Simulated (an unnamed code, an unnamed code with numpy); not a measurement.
# RaF2: the band gap under zero-point and thermal motion, part 2 of 4

Aim: by how much do lattice vibrations shift the gap of RaF2 at 0 K and on heating?

unnamed code; DFT PBEsol, scalar-relativistic, plane waves, PAW.

So far, gap on the ground-state mesh (eV): step 2 (the cell as tabulated) 5.97.

The database entry behind the starting cell is an old determination (1936), so it need not match the best structure at ambient conditions.

## Step 5: Reference at rest, 3 atoms

The undisplaced cell with the same mesh and settings, so that errors cancel in the differences.

Contents of input.yaml:

```yaml
crystal:
  lattice:
    - [0.0, 3.184, 3.184]
    - [3.184, 0.0, 3.184]
    - [3.184, 3.184, 0.0]
  atoms:
    - { symbol: Ra, position: [0.0, 0.0, 0.0] }
    - { symbol: F, position: [0.25, 0.25, 0.25] }
    - { symbol: F, position: [0.75, 0.75, 0.75] }
kpoints:
  mp_grid: { grid: [6, 6, 6] }
hamiltonian:
  xc: pbesol
scf:
  occupations: { method: gaussian, width: 0.01 }
  n_extra_bands: 9
output:
  eigenvalues: true
  eigenstates:
    kpoints:
      - [0.0, -0.244142346, 0.244142346]
      - [-0.244142346, 0.0, 0.244142346]
      - [-0.244142346, 0.244142346, 0.0]
      - [-0.244142346, -0.488284692, -0.244142346]
      - [-0.244142346, -0.244142346, -0.488284692]
      - [-0.488284692, -0.244142346, -0.244142346]
      - [0.0, 0.0, 0.0]
checkpoint:
  read: start.run
  write: ck
  compress: false
  write_wavefunctions: false
  write_every: 100000
```

Command:

```bash
> dft run input.yaml --threads 16 --pin off --max-ram 61440MiB --backend cuda --events-out ev --progress --plain --runs-dir out
```

Numbers of over 12 decimals in the logs are rounded to 6 here.

Output:

```text
[...]
GPU FFT provider: cuFFT
GPU libraries: cuBLAS 13.8.1, cuFFT 12.4.0, cuSOLVER 12.3.2
[...]
Crystal: 3 atoms, lattice volume = 64.558 Å³
Basis set: ecut = 540 eV, 1837 PW (Γ)
Bands: 26, of which v1, the nominal top of the filled ones, is band 17 counted from 1 (16 counted from 0)
Symmetry: 48 space group operations
[...]
k-points: 16 of 216
[...]
GPU buffer pool allocated for 64000 grid points (all kernels)
[...]
SCF iter   3: F=-16792.041653 eV  HF=-16792.041653 eV  |F-HF|=1.82e-11  |Δ(HF+E_count)|=  4.04e-10  Δρ=7.45e-7  dr2=3.00e-10  ethr=6.06e-12  ⟨swp⟩=1.0  Hψ=1072  notcnv=0
SCF 1 converged in 3 iterations: F = -16792.041653 eV  dr2 = 3.00e-10
[...]
SCF converged after 3 iterations
Free energy (F): -16792.041653 eV
[...]
Internal energy: -16792.041653 eV  (E = F + TS)
E sigma→0 (E₀):  -16792.041653 eV
Fermi energy:    7.622456 eV
[...]
--- Band table (eV; the first three rows and the last of 16) ---
  k-point 0: bands = [... 13 lower, 3.1845, 4.4930, 4.4930, 4.4930, 10.6069, 14.3775, 14.3775, 16.4907, ... 5 higher]
  k-point 1: bands = [... 13 lower, 3.4773, 4.2962, 4.4855, 4.4855, 11.2816, 14.2844, 14.2844, 16.0760, ... 5 higher]
  k-point 2: bands = [... 13 lower, 3.9367, 4.1174, 4.5019, 4.5019, 12.5994, 14.1958, 14.1958, 14.9489, ... 5 higher]
  k-point 15: bands = [... 13 lower, 4.2838, 4.3145, 4.3770, 4.4455, 12.0357, 14.3666, 15.1077, 15.6390, ... 5 higher]
```

The job ended after 1.6 s (1 × NVIDIA GB200 with 16 threads of Arm Neoverse V2, shared host; peak memory 1.1 GiB; 2.1 s of CPU time).

Numbers from this step:

```
free energy : -16792.0417 eV
VBM k       : 0.1667, 0.3333, -0.5
```

From the run's Fermi level; bands 1 to 17 are filled. Levels at the listed points:

| k1 | k2 | k3 | band 15 (eV) | band 16 (eV) | band 17 (eV) | band 18 (eV) | band 19 (eV) | band 20 (eV) |
| --- | --- | --- | --- | --- | --- | --- | --- | --- |
| 0 | -0.2441 | 0.2441 | -3.564 | -3.219 | -2.956 | 5.086 | 6.473 | 6.528 |
| -0.2441 | 0 | 0.2441 | -3.564 | -3.219 | -2.956 | 5.086 | 6.473 | 6.528 |
| -0.2441 | 0.2441 | 0 | -3.564 | -3.219 | -2.956 | 5.086 | 6.473 | 6.528 |
| -0.2441 | -0.4883 | -0.2441 | -3.564 | -3.219 | -2.956 | 5.086 | 6.473 | 6.528 |
| -0.2441 | -0.2441 | -0.4883 | -3.564 | -3.219 | -2.956 | 5.086 | 6.473 | 6.528 |
| -0.4883 | -0.2441 | -0.2441 | -3.564 | -3.219 | -2.956 | 5.086 | 6.473 | 6.528 |
| 0 | 0 | 0 | -3.129 | -3.129 | -3.129 | 2.984 | 6.755 | 6.755 |

## Step 6: Frozen phonon, mode 7, mode frequency 221.27 cm⁻¹

The atoms are displaced along one zone-centre mode by its zero-point amplitude, in both senses: the odd part gives the linear coupling, the even part the shift of the gap.

input.yaml, the sections that differ from step 5:

```yaml
crystal:
  lattice:
    - [0.0, 3.184, 3.184]
    - [3.184, 0.0, 3.184]
    - [3.184, 3.184, 0.0]
  atoms:
    - { symbol: Ra, position: [0.0, 0.0, 0.0] }
    - { symbol: F, position: [0.2597800127, 0.2479624559, 0.2519599802] }
    - { symbol: F, position: [0.7402199873, 0.7520375441, 0.7480400198] }
scf:
  occupations: { method: gaussian, width: 0.01 }
  n_extra_bands: 9
  convergence: { dr2_threshold: 1.0e-10 }
# kpoints, hamiltonian, output: as in step 5
# checkpoint: removed
```

Output:

```text
[...]
GPU FFT provider: cuFFT
GPU libraries: cuBLAS 13.8.1, cuFFT 12.4.0, cuSOLVER 12.3.2
[...]
Crystal: 3 atoms, lattice volume = 64.558 Å³
Basis set: ecut = 540 eV, 1837 PW (Γ)
Bands: 26, of which v1, the nominal top of the filled ones, is band 17 counted from 1 (16 counted from 0)
Symmetry: 2 space group operations
[...]
k-points: 112 of 216
[...]
GPU buffer pool allocated for 64000 grid points (all kernels)
[...]
SCF iter   1: F=—  HF=-16800.457902 eV  |F-HF|=—  |Δ(HF+E_count)|=         —  Δρ=2.34e-1  dr2=3.31e1  ethr=3.10e-3  ⟨swp⟩=7.9  Hψ=18557  notcnv=0
[...]
SCF iter  11: F=-16792.034786 eV  HF=-16792.034786 eV  |F-HF|=3.64e-12  |Δ(HF+E_count)|=  4.37e-11  Δρ=4.61e-8  dr2=1.10e-12  ethr=1.00e-12  ⟨swp⟩=11.5  Hψ=14006  notcnv=0
SCF 1 converged in 11 iterations: F = -16792.034786 eV  dr2 = 1.10e-12
[...]
SCF converged after 11 iterations
Free energy (F): -16792.034786 eV
[...]
Internal energy: -16792.034786 eV  (E = F + TS)
E sigma→0 (E₀):  -16792.034786 eV
Fermi energy:    7.636022 eV
[...]
--- Band table (eV; the first three rows and the last of 112) ---
  k-point 0: bands = [... 13 lower, 3.2196, 4.4353, 4.4977, 4.5593, 10.6023, 14.3703, 14.3757, 16.3828, ... 5 higher]
  k-point 1: bands = [... 13 lower, 3.4721, 4.3042, 4.4374, 4.5323, 11.2726, 14.2415, 14.3177, 16.0901, ... 5 higher]
  k-point 2: bands = [... 13 lower, 3.9387, 4.1201, 4.4618, 4.5329, 12.5766, 14.0939, 14.2842, 14.9429, ... 5 higher]
  k-point 111: bands = [... 13 lower, 3.8807, 4.3569, 4.5625, 4.6009, 13.6746, 13.9264, 14.1486, 14.2893, ... 5 higher]
```

Run time: 2 s. Hardware: 1 × NVIDIA GB200 with 16 threads; peak memory 1.1 GiB; 3.6 s of CPU time.

This step gave:

```yaml
free_energy: -16792.0348 eV
energy_per_atom: -5597.3449 eV
vbm_k: -0.5, 0.3333, 0.3333
gap_on_the_ground_state_mesh: 5.933 eV
direct_gap_on_the_ground_state_mesh: 6.043 eV
```

From the run's Fermi level; bands 1 to 17 are filled. Levels at the listed points:

| k1 | k2 | k3 | band 15 (eV) | band 16 (eV) | band 17 (eV) | band 18 (eV) | band 19 (eV) | band 20 (eV) |
| --- | --- | --- | --- | --- | --- | --- | --- | --- |
| 0 | -0.2441 | 0.2441 | -3.581 | -3.228 | -2.964 | 5.067 | 6.456 | 6.506 |
| -0.2441 | 0 | 0.2441 | -3.555 | -3.292 | -2.961 | 5.022 | 6.259 | 6.583 |
| -0.2441 | 0.2441 | 0 | -3.564 | -3.27 | -2.962 | 5.038 | 6.324 | 6.557 |
| -0.2441 | -0.4883 | -0.2441 | -3.593 | -3.165 | -2.971 | 5.119 | 6.444 | 6.661 |
| -0.2441 | -0.2441 | -0.4883 | -3.589 | -3.187 | -2.969 | 5.102 | 6.465 | 6.589 |
| -0.4883 | -0.2441 | -0.2441 | -3.576 | -3.228 | -2.967 | 5.073 | 6.453 | 6.511 |
| 0 | 0 | 0 | -3.201 | -3.138 | -3.077 | 2.966 | 6.734 | 6.74 |

## Step 7: Frozen phonon, mode 7, mode frequency 221.27 cm⁻¹ (run 2)

Edit input.yaml of step 6 so:

```diff
@@ -7,4 +7,4 @@
     - { symbol: Ra, position: [0.0, 0.0, 0.0] }
-    - { symbol: F, position: [0.2597800127, 0.2479624559, 0.2519599802] }
-    - { symbol: F, position: [0.7402199873, 0.7520375441, 0.7480400198] }
+    - { symbol: F, position: [0.2402199873, 0.2520375441, 0.2480400198] }
+    - { symbol: F, position: [0.7597800127, 0.7479624559, 0.7519599802] }
 kpoints:
```

Output:

```text
[...]
GPU FFT provider: cuFFT
GPU libraries: cuBLAS 13.8.1, cuFFT 12.4.0, cuSOLVER 12.3.2
[...]
Crystal: 3 atoms, lattice volume = 64.558 Å³
Basis set: ecut = 540 eV, 1837 PW (Γ)
Bands: 26, of which v1, the nominal top of the filled ones, is band 17 counted from 1 (16 counted from 0)
Symmetry: 2 space group operations
[...]
k-points: 112 of 216
[...]
--- Band table (eV; the first three rows and the last of 112) ---
  k-point 0: bands = [... 13 lower, 3.2198, 4.4350, 4.4984, 4.5590, 10.6023, 14.3703, 14.3757, 16.3822, ... 5 higher]
  k-point 1: bands = [... 13 lower, 3.4822, 4.2879, 4.4532, 4.5443, 11.2788, 14.2465, 14.3163, 16.0657, ... 5 higher]
  k-point 2: bands = [... 13 lower, 3.9452, 4.1134, 4.4795, 4.5509, 12.6054, 14.1042, 14.2877, 14.9693, ... 5 higher]
  k-point 111: bands = [... 13 lower, 3.8409, 4.3864, 4.4744, 4.5022, 13.4009, 13.8172, 14.0866, 14.2370, ... 5 higher]
[key lines of the parts left out:]
SCF converged after 11 iterations
Free energy (F): -16792.034783 eV
Fermi energy:    7.635987 eV
```

Run time: 1.8 s. Hardware: 1 × NVIDIA GB200 with 16 threads; peak memory 1.1 GiB; 3.6 s of CPU time.

From the run's Fermi level; bands 1 to 17 are filled. Levels at the listed points:

| k1 | k2 | k3 | band 15 (eV) | band 16 (eV) | band 17 (eV) | band 18 (eV) | band 19 (eV) | band 20 (eV) |
| --- | --- | --- | --- | --- | --- | --- | --- | --- |
| 0 | -0.2441 | 0.2441 | -3.581 | -3.229 | -2.964 | 5.066 | 6.453 | 6.507 |
| -0.2441 | 0 | 0.2441 | -3.593 | -3.165 | -2.971 | 5.119 | 6.444 | 6.661 |
| -0.2441 | 0.2441 | 0 | -3.589 | -3.187 | -2.969 | 5.102 | 6.465 | 6.589 |
| -0.2441 | -0.4883 | -0.2441 | -3.555 | -3.292 | -2.961 | 5.022 | 6.259 | 6.583 |
| -0.2441 | -0.2441 | -0.4883 | -3.564 | -3.27 | -2.962 | 5.038 | 6.324 | 6.557 |
| -0.4883 | -0.2441 | -0.2441 | -3.576 | -3.227 | -2.967 | 5.074 | 6.455 | 6.51 |
| 0 | 0 | 0 | -3.201 | -3.138 | -3.077 | 2.966 | 6.734 | 6.74 |

## Step 8: Frozen phonon, mode 4, mode frequency 158.72 cm⁻¹

input.yaml, the sections that differ from step 7:

```yaml
crystal:
  lattice:
    - [0.0, 3.184, 3.184]
    - [3.184, 0.0, 3.184]
    - [3.184, 3.184, 0.0]
  atoms:
    - { symbol: Ra, position: [-0.001081526, -0.0014716515, 0.0014716515] }
    - { symbol: F, position: [0.2564322343, 0.2587547899, 0.2412452101] }
    - { symbol: F, position: [0.7564322343, 0.7587547899, 0.7412452101] }
# kpoints, hamiltonian, scf, output: as in step 7
```

Output:

```text
[...]
GPU FFT provider: cuFFT
GPU libraries: cuBLAS 13.8.1, cuFFT 12.4.0, cuSOLVER 12.3.2
[...]
Crystal: 3 atoms, lattice volume = 64.558 Å³
Basis set: ecut = 540 eV, 1837 PW (Γ)
Bands: 26, of which v1, the nominal top of the filled ones, is band 17 counted from 1 (16 counted from 0)
Symmetry: 2 space group operations
[...]
k-points: 68 of 216 (time reversal used)
[...]
--- Band table (eV; the first three rows and the last of 68) ---
  k-point 0: bands = [... 13 lower, 3.1897, 4.4865, 4.4909, 4.4910, 10.6051, 14.3779, 14.3888, 16.4793, ... 5 higher]
  k-point 1: bands = [... 13 lower, 3.4858, 4.2927, 4.4812, 4.4839, 11.2795, 14.2850, 14.2938, 16.0660, ... 5 higher]
  k-point 2: bands = [... 13 lower, 3.9353, 4.1179, 4.4988, 4.5016, 12.5954, 14.1972, 14.2012, 14.9471, ... 5 higher]
  k-point 67: bands = [... 13 lower, 4.2053, 4.3429, 4.5342, 4.5342, 11.8589, 13.9277, 16.2669, 17.1853, ... 5 higher]
[key lines of the parts left out:]
SCF converged after 11 iterations
Free energy (F): -16792.036725 eV
Fermi energy:    7.621605 eV
```

Elapsed: 2.3 s, on 1 × NVIDIA GB200 with 16 threads; peak memory 1.1 GiB.

## Step 9: Frozen phonon, mode 4, mode frequency 158.72 cm⁻¹ (run 2)

input.yaml, the sections that differ from step 8:

```yaml
crystal:
  lattice:
    - [0.0, 3.184, 3.184]
    - [3.184, 0.0, 3.184]
    - [3.184, 3.184, 0.0]
  atoms:
    - { symbol: Ra, position: [0.001081526, 0.0014716515, -0.0014716515] }
    - { symbol: F, position: [0.2435677657, 0.2412452101, 0.2587547899] }
    - { symbol: F, position: [0.7435677657, 0.7412452101, 0.7587547899] }
# kpoints, hamiltonian, scf, output: as in step 8
```

Output:

```text
[...]
GPU FFT provider: cuFFT
GPU libraries: cuBLAS 13.8.1, cuFFT 12.4.0, cuSOLVER 12.3.2
[...]
Crystal: 3 atoms, lattice volume = 64.558 Å³
Basis set: ecut = 540 eV, 1837 PW (Γ)
Bands: 26, of which v1, the nominal top of the filled ones, is band 17 counted from 1 (16 counted from 0)
Symmetry: 2 space group operations
[...]
k-points: 68 of 216 (time reversal used)
[...]
--- Band table (eV; the first three rows and the last of 68) ---
  k-point 0: bands = [... 13 lower, 3.1897, 4.4865, 4.4909, 4.4910, 10.6051, 14.3779, 14.3888, 16.4793, ... 5 higher]
  k-point 1: bands = [... 13 lower, 3.4858, 4.2927, 4.4812, 4.4839, 11.2795, 14.2850, 14.2938, 16.0660, ... 5 higher]
  k-point 2: bands = [... 13 lower, 3.9353, 4.1179, 4.4988, 4.5016, 12.5954, 14.1972, 14.2012, 14.9471, ... 5 higher]
  k-point 67: bands = [... 13 lower, 4.2053, 4.3429, 4.5342, 4.5342, 11.8589, 13.9277, 16.2669, 17.1853, ... 5 higher]
[key lines of the parts left out:]
SCF converged after 11 iterations
Free energy (F): -16792.036725 eV
Fermi energy:    7.621605 eV
```

Wall time 2.3 s (1 × NVIDIA GB200 with 16 threads); peak memory 1.1 GiB; 3.1 s of CPU time.

From the run's Fermi level; bands 1 to 17 are filled. Levels at the listed points:

| k1 | k2 | k3 | band 15 (eV) | band 16 (eV) | band 17 (eV) | band 18 (eV) | band 19 (eV) | band 20 (eV) |
| --- | --- | --- | --- | --- | --- | --- | --- | --- |
| 0 | -0.2441 | 0.2441 | -3.562 | -3.218 | -2.956 | 5.087 | 6.468 | 6.538 |
| -0.2441 | 0 | 0.2441 | -3.561 | -3.217 | -2.956 | 5.087 | 6.465 | 6.54 |
| -0.2441 | 0.2441 | 0 | -3.552 | -3.218 | -2.96 | 5.083 | 6.478 | 6.531 |
| -0.2441 | -0.4883 | -0.2441 | -3.561 | -3.217 | -2.956 | 5.087 | 6.465 | 6.54 |
| -0.2441 | -0.2441 | -0.4883 | -3.552 | -3.218 | -2.96 | 5.083 | 6.478 | 6.531 |
| -0.4883 | -0.2441 | -0.2441 | -3.56 | -3.215 | -2.956 | 5.088 | 6.463 | 6.542 |
| 0 | 0 | 0 | -3.135 | -3.131 | -3.131 | 2.983 | 6.756 | 6.767 |

## Step 10: Shifts by mode

The pairs of runs are combined mode by mode.

This step: DFT PBEsol, scalar-relativistic, plane waves, PAW (unnamed code with numpy post-processing).

This step gave:

```yaml
zero_point_shift_from_zone_centre_modes: -25.1 meV
```

D: r.m.s. linear shift or splitting per unit displacement, normalised to the mass of the cell; one member of each degenerate set; blank for odd modes whose small values are second-order splittings. Frozen modes, by row:

| mode | symmetry | frequency (cm⁻¹) | degeneracy | \|D\| at the valence edge (eV/Å) | \|D\| at the conduction edge (eV/Å) | gap shift at the zero-point amplitude, one mode (meV) | frequency from the energy (cm⁻¹) |
| --- | --- | --- | --- | --- | --- | --- | --- |
| 7 | T2g | 221.3 | 3 | 0.221 | 0 | -8.55 | 221.4 |
| 4 | T1u | 158.7 | 3 | - | - | 0.19 | 158.9 |

Zone-centre optical modes alone, quadratic order. Table of gap shift by temperature:

| temperature (K) | gap shift (meV) |
| --- | --- |
| 0 | -25.1 |
| 100 | -27.2 |
| 200 | -37.6 |
| 300 | -51.2 |
| 400 | -65.8 |

[end of part 2 of 4]

[Launcher and loader lines and one remark on files are left out of these logs.]

[Logs are printed without paths, hosts, clocks, repeated set-up lines and the standing remarks that a program may print on its own settings, such as how far it seeks lower states.]

[Hosts, paths, dates, database ids (printed as entryN), source tags and the programs' standing remarks are cut or masked in the printed files.]
